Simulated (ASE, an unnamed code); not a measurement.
# Structural relaxation of Rb3HSe2O8 (C2) (112 atoms)

Wanted: the relaxed structure of Rb3HSe2O8 (C2) (112 atoms) and its electronic structure.

Main program and level: unnamed code; Kohn-Sham DFT, PBE+D3(BJ), PAW (set soft_2, large core), plane waves.

This is a report of a sequence of runs, with most program output left out.

## 1. The structure

The cell holds 112 atoms: 24 Rb, 8 H, 16 Se and 64 O. Its edges and angles: a = 15.296 Å, b = 12.078 Å, c = 10.387 Å, α = 90.0°, β = 102.8°, γ = 90.0°. It derives from Rb3HSe2O8 (C2), repeated 1×2×1. Rb3HSe2O8, space group C2, structure from the Crystallography Open Database, 1 x 2 x 1 conventional cells; every coordinate displaced by a Gaussian of 0.02 Å.

Before any run, some limits are plain. Only the Γ point is sampled, in a cell whose shortest periodic width is 10 Å.

## 2. Single point at the start

The forces at the start show how far the geometry lies from a minimum of this functional.

Input file input.yaml:

```yaml
crystal:
  lattice:
    - [15.2956, 0.0, 0.0]
    - [0.0, 12.0784, 0.0]
    - [-2.30562, 0.0, 10.12808]
  atoms:
    - { symbol: Rb, position: [0.00036, 0.12347, 0.99844] }
    - { symbol: Rb, position: [0.49949, 0.37178, 0.00114] }
    - { symbol: Rb, position: [0.99804, 0.37639, 0.49946] }
    - { symbol: Rb, position: [0.50027, 0.12712, 0.49579] }
    - { symbol: Rb, position: [0.69552, 0.37965, 0.40338] }
    - { symbol: Rb, position: [0.30676, 0.38359, 0.59675] }
    - { symbol: Rb, position: [0.19432, 0.13355, 0.40144] }
    - { symbol: Rb, position: [0.80548, 0.13053, 0.59538] }
    - { symbol: Rb, position: [0.8028, 0.36857, 0.09652] }
    - { symbol: Rb, position: [0.19532, 0.36539, 0.90233] }
    - { symbol: Rb, position: [0.30517, 0.11699, 0.09914] }
    - { symbol: Rb, position: [0.6937, 0.11763, 0.89825] }
    - { symbol: H, position: [0.50195, 0.23743, 0.75964] }
    - { symbol: H, position: [0.49415, 0.23671, 0.24114] }
    - { symbol: H, position: [0.00562, 0.49318, 0.75844] }
    - { symbol: H, position: [0.9975, 0.48566, 0.24065] }
    - { symbol: Se, position: [0.61858, 0.13571, 0.21414] }
    - { symbol: Se, position: [0.383, 0.13668, 0.7828] }
    - { symbol: Se, position: [0.1141, 0.38461, 0.21124] }
    - { symbol: Se, position: [0.88263, 0.38751, 0.78607] }
    - { symbol: Se, position: [0.88283, 0.11191, 0.29044] }
    - { symbol: Se, position: [0.11752, 0.11682, 0.71349] }
    - { symbol: Se, position: [0.3816, 0.36508, 0.28777] }
    - { symbol: Se, position: [0.616, 0.36445, 0.71139] }
    - { symbol: O, position: [0.65746, 0.24313, 0.14601] }
    - { symbol: O, position: [0.34275, 0.23918, 0.84516] }
    - { symbol: O, position: [0.15777, 0.49057, 0.15313] }
    - { symbol: O, position: [0.84459, 0.4896, 0.85323] }
    - { symbol: O, position: [0.84305, 0.00827, 0.35354] }
    - { symbol: O, position: [0.15766, 0.00883, 0.65109] }
    - { symbol: O, position: [0.34443, 0.25843, 0.35407] }
    - { symbol: O, position: [0.65818, 0.25559, 0.64621] }
    - { symbol: O, position: [0.50678, 0.15962, 0.19344] }
    - { symbol: O, position: [0.49465, 0.15813, 0.80762] }
    - { symbol: O, position: [0.00843, 0.41153, 0.19308] }
    - { symbol: O, position: [0.9942, 0.41365, 0.80574] }
    - { symbol: O, position: [0.99314, 0.08657, 0.31017] }
    - { symbol: O, position: [0.00528, 0.08594, 0.69241] }
    - { symbol: O, position: [0.49392, 0.34213, 0.3083] }
    - { symbol: O, position: [0.50652, 0.33683, 0.69362] }
    - { symbol: O, position: [0.6571, 0.12956, 0.37328] }
    - { symbol: O, position: [0.34495, 0.13047, 0.62833] }
    - { symbol: O, position: [0.15467, 0.38084, 0.3684] }
    - { symbol: O, position: [0.84517, 0.37684, 0.62829] }
    - { symbol: O, position: [0.84626, 0.11986, 0.1293] }
    - { symbol: O, position: [0.15532, 0.12033, 0.87057] }
    - { symbol: O, position: [0.34441, 0.36978, 0.12904] }
    - { symbol: O, position: [0.65591, 0.37267, 0.87582] }
    - { symbol: O, position: [0.62747, 0.02079, 0.1373] }
    - { symbol: O, position: [0.37019, 0.01963, 0.85804] }
    - { symbol: O, position: [0.12935, 0.27384, 0.1379] }
    - { symbol: O, position: [0.871, 0.27321, 0.86091] }
    - { symbol: O, position: [0.87369, 0.22671, 0.36344] }
    - { symbol: O, position: [0.12877, 0.23158, 0.63839] }
    - { symbol: O, position: [0.37244, 0.47929, 0.3631] }
    - { symbol: O, position: [0.62994, 0.4768, 0.64112] }
    - { symbol: Rb, position: [0.99919, 0.62251, 0.99915] }
    - { symbol: Rb, position: [0.5007, 0.87318, 0.99943] }
    - { symbol: Rb, position: [0.99919, 0.87989, 0.49809] }
    - { symbol: Rb, position: [0.49669, 0.62723, 0.49913] }
    - { symbol: Rb, position: [0.69376, 0.88145, 0.3998] }
    - { symbol: Rb, position: [0.30587, 0.87719, 0.59651] }
    - { symbol: Rb, position: [0.19444, 0.63372, 0.40321] }
    - { symbol: Rb, position: [0.80568, 0.63364, 0.59966] }
    - { symbol: Rb, position: [0.80341, 0.86948, 0.09891] }
    - { symbol: Rb, position: [0.19415, 0.86631, 0.90178] }
    - { symbol: Rb, position: [0.30713, 0.61637, 0.09698] }
    - { symbol: Rb, position: [0.69269, 0.61865, 0.90428] }
    - { symbol: H, position: [0.50265, 0.73649, 0.76161] }
    - { symbol: H, position: [0.49759, 0.73927, 0.24108] }
    - { symbol: H, position: [0.00447, 0.98853, 0.76067] }
    - { symbol: H, position: [0.99635, 0.98913, 0.24135] }
    - { symbol: Se, position: [0.61857, 0.63656, 0.21724] }
    - { symbol: Se, position: [0.38436, 0.63596, 0.78736] }
    - { symbol: Se, position: [0.1146, 0.88424, 0.20765] }
    - { symbol: Se, position: [0.88422, 0.88908, 0.79072] }
    - { symbol: Se, position: [0.8829, 0.61391, 0.28587] }
    - { symbol: Se, position: [0.11806, 0.6126, 0.71601] }
    [... 28 atom lines left out ...]
    - { symbol: O, position: [0.12746, 0.7728, 0.14076] }
    - { symbol: O, position: [0.87189, 0.77216, 0.86117] }
    - { symbol: O, position: [0.87052, 0.72882, 0.3589] }
    - { symbol: O, position: [0.12746, 0.72885, 0.63817] }
    - { symbol: O, position: [0.37305, 0.97473, 0.36079] }
    - { symbol: O, position: [0.6282, 0.98044, 0.63733] }
kpoints:
  mp_grid: { grid: [1, 1, 1] }
hamiltonian:
  xc: pbe
  dispersion: d3bj
  pseudopotentials: { kind: paw, core: large }
scf:
  occupations: { method: fixed }
output:
  forces: true
  stress: true
  populations: true
  dos:
    method: { smearing: { sigma: 0.08 } }
    de: 0.1
    projected: { site_lists: { H: [H], O: [O], Rb: [Rb], Se: [Se] } }
  eigenvalues: true
```

Started as:

```console
$ dft run input.yaml --threads 4 --pin off --max-ram 8192MiB --backend cpu --events-out ev --progress --plain --runs-dir out
```

Wall time 40 s (4 threads of Arm Neoverse V2, shared host); peak memory 2.6 GiB.

The program notes that potentials were chosen by core size.

The run gave:

| Property | Result |
| --- | --- |
| free energy | -156105.5260 eV |
| free energy per atom | -1393.7993 eV/atom |
| SCF cycles | 14 |
| pressure | 5.27 GPa |
| r.m.s. force component | 1.147 eV/Å |
| longest force | 6.763 eV/Å |
| Fermi energy | 3.085 eV |
| gap (highest filled to lowest empty level) | 4.018 eV |
| spilling of the projection | 0.01128 |

The r.m.s. force component of 1.1 eV/Å and the pressure of 5.3 GPa set the starting point.

Neighbours are counted within 3.73 Å (O-Rb), 2.12 Å (O-Se), 1.21 Å (O-H).

Length of the force by element and coordination:

| element | coordination | atoms | mean length of the force (eV/Å) | spread | least | most |
| --- | --- | --- | --- | --- | --- | --- |
| H | all | 8 | 0.819 | 0.460 | 0.106 | 1.70 |
| O | all | 64 | 1.66 | 1.19 | 0.0902 | 4.97 |
| O | 4 | 8 | 1.01 | 1.19 | 0.165 | 4.03 |
| O | 5 | 56 | 1.76 | 1.16 | 0.0902 | 4.97 |
| Rb | all | 24 | 0.113 | 0.0456 | 0.0287 | 0.180 |
| Se | all | 16 | 2.93 | 1.37 | 1.35 | 6.76 |

## 3. Relaxation

With the cell held, the atoms are moved downhill towards a nearby minimum.

input.yaml, the sections that differ from step 2:

```yaml
output:
  forces: true
relax:
  f_tol: 0.05
  max_steps: 200
# crystal, kpoints, hamiltonian, scf: as in step 2
```

It took 90 s on 4 threads; peak memory 2.4 GiB.

Relaxation path:

| step | energy less that of the first step (eV) | largest force component (eV/Å) |
| --- | --- | --- |
| 1 | 0.0000 | 5.2142 |
| 2 | -2.5232 | 2.3662 |
| 3 | -3.5855 | 0.3455 |
| 4 | -3.5605 | 0.7386 |
| 5 | -3.6728 | 0.0392 |

Relaxation step 4 was tried and not accepted.

The atoms that moved most (Å):

| atom | dx | dy | dz | length |
| --- | --- | --- | --- | --- |
| H15 | -0.073 | -0.150 | 0.064 | 0.179 |
| O36 | 0.024 | -0.101 | 0.098 | 0.143 |
| H14 | 0.080 | -0.080 | -0.071 | 0.134 |
| O90 | 0.026 | -0.094 | 0.084 | 0.129 |
| O35 | -0.064 | -0.070 | -0.087 | 0.128 |
| O33 | -0.036 | -0.059 | -0.103 | 0.124 |
| O92 | 0.064 | -0.043 | 0.096 | 0.123 |
| O91 | -0.069 | -0.029 | -0.094 | 0.120 |

The relaxation changed the energy by -32.8 meV/atom, and atoms moved by 0.073 Å r.m.s., 0.18 Å at most.

## 4. Local order after relaxation

Bonds before and after, by the cutoffs listed below:

| pair | bonds before | bonds after | mean before (Å) | mean after (Å) | spread before (Å) | spread after (Å) |
| --- | --- | --- | --- | --- | --- | --- |
| O-Rb | 240 | 240 | 3.074 | 3.061 | 0.150 | 0.147 |
| O-Se | 64 | 64 | 1.637 | 1.671 | 0.040 | 0.040 |
| O-H | 8 | 8 | 1.084 | 1.066 | 0.030 | 0.003 |

Density 3.86 g/cm³, 16.71 Å³ an atom.

g(r), total and by pair (bins of 0.2 Å):

| r (Å) | total | O-O | O-Rb | O-Se | O-H | Rb-Rb | Rb-Se |
| --- | --- | --- | --- | --- | --- | --- | --- |
| 1.00 | 0.82 | 0.00 | 0.00 | 0.00 | 10.05 | 0.00 | 0.00 |
| 1.20 | 0.00 | 0.00 | 0.00 | 0.00 | 0.00 | 0.00 | 0.00 |
| 1.40 | 0.44 | 0.00 | 0.00 | 0.00 | 5.35 | 0.00 | 0.00 |
| 1.60 | 2.18 | 0.00 | 0.00 | 13.35 | 0.00 | 0.00 | 0.00 |
| 1.80 | 0.54 | 0.00 | 0.00 | 3.31 | 0.00 | 0.00 | 0.00 |
| 2.00 | 0.00 | 0.00 | 0.00 | 0.00 | 0.00 | 0.00 | 0.00 |
| 2.20 | 0.18 | 0.00 | 0.00 | 0.00 | 0.00 | 0.00 | 0.00 |
| 2.40 | 0.02 | 0.00 | 0.00 | 0.00 | 0.00 | 0.00 | 0.00 |
| 2.60 | 0.68 | 1.68 | 0.00 | 0.00 | 0.00 | 0.00 | 0.00 |
| 2.80 | 1.86 | 3.48 | 1.93 | 0.00 | 3.02 | 0.00 | 0.00 |
| 3.00 | 1.94 | 0.00 | 6.14 | 0.00 | 2.72 | 0.00 | 0.00 |
| 3.20 | 1.39 | 1.10 | 3.86 | 0.00 | 0.00 | 0.00 | 0.00 |
| 3.40 | 0.88 | 1.76 | 0.55 | 1.01 | 0.00 | 0.00 | 0.00 |
| 3.60 | 1.02 | 1.37 | 0.00 | 0.27 | 0.91 | 0.00 | 6.16 |
| 3.80 | 0.88 | 0.62 | 0.03 | 1.37 | 0.00 | 2.82 | 5.13 |
| 4.00 | 0.82 | 0.71 | 0.45 | 0.72 | 1.47 | 1.34 | 1.89 |
| 4.20 | 0.64 | 0.65 | 0.44 | 1.31 | 1.31 | 0.00 | 0.00 |
| 4.40 | 0.48 | 0.30 | 0.00 | 0.00 | 1.17 | 2.06 | 3.21 |
| 4.60 | 0.88 | 0.54 | 0.58 | 1.00 | 0.40 | 5.96 | 1.48 |
| 4.80 | 1.25 | 0.78 | 0.80 | 3.10 | 0.94 | 0.00 | 1.39 |
| 5.00 | 1.16 | 0.82 | 2.26 | 0.94 | 0.66 | 0.00 | 0.00 |
| 5.20 | 1.52 | 1.58 | 2.10 | 0.88 | 2.58 | 0.00 | 0.00 |
| 5.40 | 0.79 | 1.27 | 0.79 | 0.00 | 0.79 | 0.00 | 0.00 |
| 5.60 | 1.14 | 1.78 | 1.25 | 0.57 | 0.37 | 0.00 | 0.00 |
| 5.80 | 0.83 | 1.15 | 0.23 | 1.22 | 1.72 | 0.60 | 0.00 |
| 6.00 | 1.54 | 1.96 | 0.98 | 1.47 | 0.96 | 3.99 | 0.00 |
| 6.20 | 0.80 | 0.84 | 0.60 | 1.48 | 0.61 | 0.54 | 0.00 |
| 6.40 | 0.42 | 0.22 | 0.48 | 1.00 | 0.67 | 0.00 | 0.00 |

Bonds by pair of elements; cutoffs follow the first minimum of g(r), held within bounds set by covalent radii, and pairs that aren't listed don't count as bonded:

| pair A-B | cutoff (Å) | bonds | mean length (Å) | spread (Å) | shortest (Å) | B about A | A about B |
| --- | --- | --- | --- | --- | --- | --- | --- |
| O-Rb | 3.68 | 240 | 3.06 | 0.147 | 2.8 | 3.75 | 10 |
| O-Se | 2.17 | 64 | 1.67 | 0.04 | 1.64 | 1 | 4 |
| O-H | 1.21 | 8 | 1.07 | 0.003 | 1.06 | 0.125 | 1 |

How many atoms have how many bonded neighbours:

| element | mean | 1 | 4 | 5 | 10 |
| --- | --- | --- | --- | --- | --- |
| H | 1 | 8 | 0 | 0 | 0 |
| O | 4.88 | 0 | 8 | 56 | 0 |
| Rb | 10 | 0 | 0 | 0 | 24 |
| Se | 4 | 0 | 16 | 0 | 0 |

Bond angles, per cent of each kind in bins of 5°:

| angle (°) | Rb-O-Rb | Rb-O-Se | O-Se-O | H-O-Rb |
| --- | --- | --- | --- | --- |
| 60–65 | 0.0 | 0.0 | 0.0 | 33.3 |
| 65–70 | 0.0 | 0.0 | 0.0 | 33.3 |
| 70–75 | 9.5 | 0.0 | 0.0 | 0.0 |
| 75–80 | 9.5 | 0.0 | 0.0 | 0.0 |
| 80–85 | 9.5 | 0.0 | 0.0 | 0.0 |
| 85–90 | 0.0 | 0.0 | 0.0 | 0.0 |
| 90–95 | 14.6 | 16.3 | 0.0 | 4.2 |
| 95–100 | 28.0 | 36.7 | 0.0 | 29.2 |
| 100–105 | 9.8 | 3.8 | 16.7 | 0.0 |
| 105–110 | 0.0 | 7.1 | 25.0 | 0.0 |
| 110–115 | 0.0 | 2.9 | 58.3 | 0.0 |
| 115–120 | 0.0 | 0.0 | 0.0 | 0.0 |
| 120–125 | 0.0 | 0.0 | 0.0 | 0.0 |
| 125–130 | 0.0 | 6.7 | 0.0 | 0.0 |
| 130–135 | 2.4 | 4.2 | 0.0 | 0.0 |
| 135–140 | 2.4 | 2.5 | 0.0 | 0.0 |
| 140–145 | 2.7 | 0.0 | 0.0 | 0.0 |
| 145–150 | 2.1 | 6.7 | 0.0 | 0.0 |
| 150–155 | 0.0 | 10.0 | 0.0 | 0.0 |
| 155–160 | 8.3 | 0.0 | 0.0 | 0.0 |
| 160–165 | 1.2 | 3.3 | 0.0 | 0.0 |

Bond angles (no mean is given where the spread exceeds 20°):

| angle | count | mean (°) | spread (°) |
| --- | --- | --- | --- |
| Rb-O-Rb | 336 | - | - |
| Rb-O-Se | 240 | - | - |
| O-Se-O | 96 | 109 | 3.5 |
| H-O-Rb | 24 | 75.4 | 14.1 |
| H-O-Se | 8 | 103 | 0.1 |

Bond length by coordination (bonds to H left out):

| element | coordination | atoms | mean bond length (Å) |
| --- | --- | --- | --- |
| O | 4 | 8 | 2.77 |
| O | 5 | 56 | 2.77 |

With the cutoffs above, all H atoms have 1, 88 % of O atoms have 5, all Rb atoms have 10 and all Se atoms have 4 bonded neighbours.

(Continued in part 2 of 2.)

[Logs are printed without paths, hosts, clocks, repeated set-up lines and the standing remarks that a program may print on its own settings, such as how far it seeks lower states.]

[Hosts, paths, dates, database ids (printed as entryN), source tags and the programs' standing remarks are cut or masked in the printed files.]
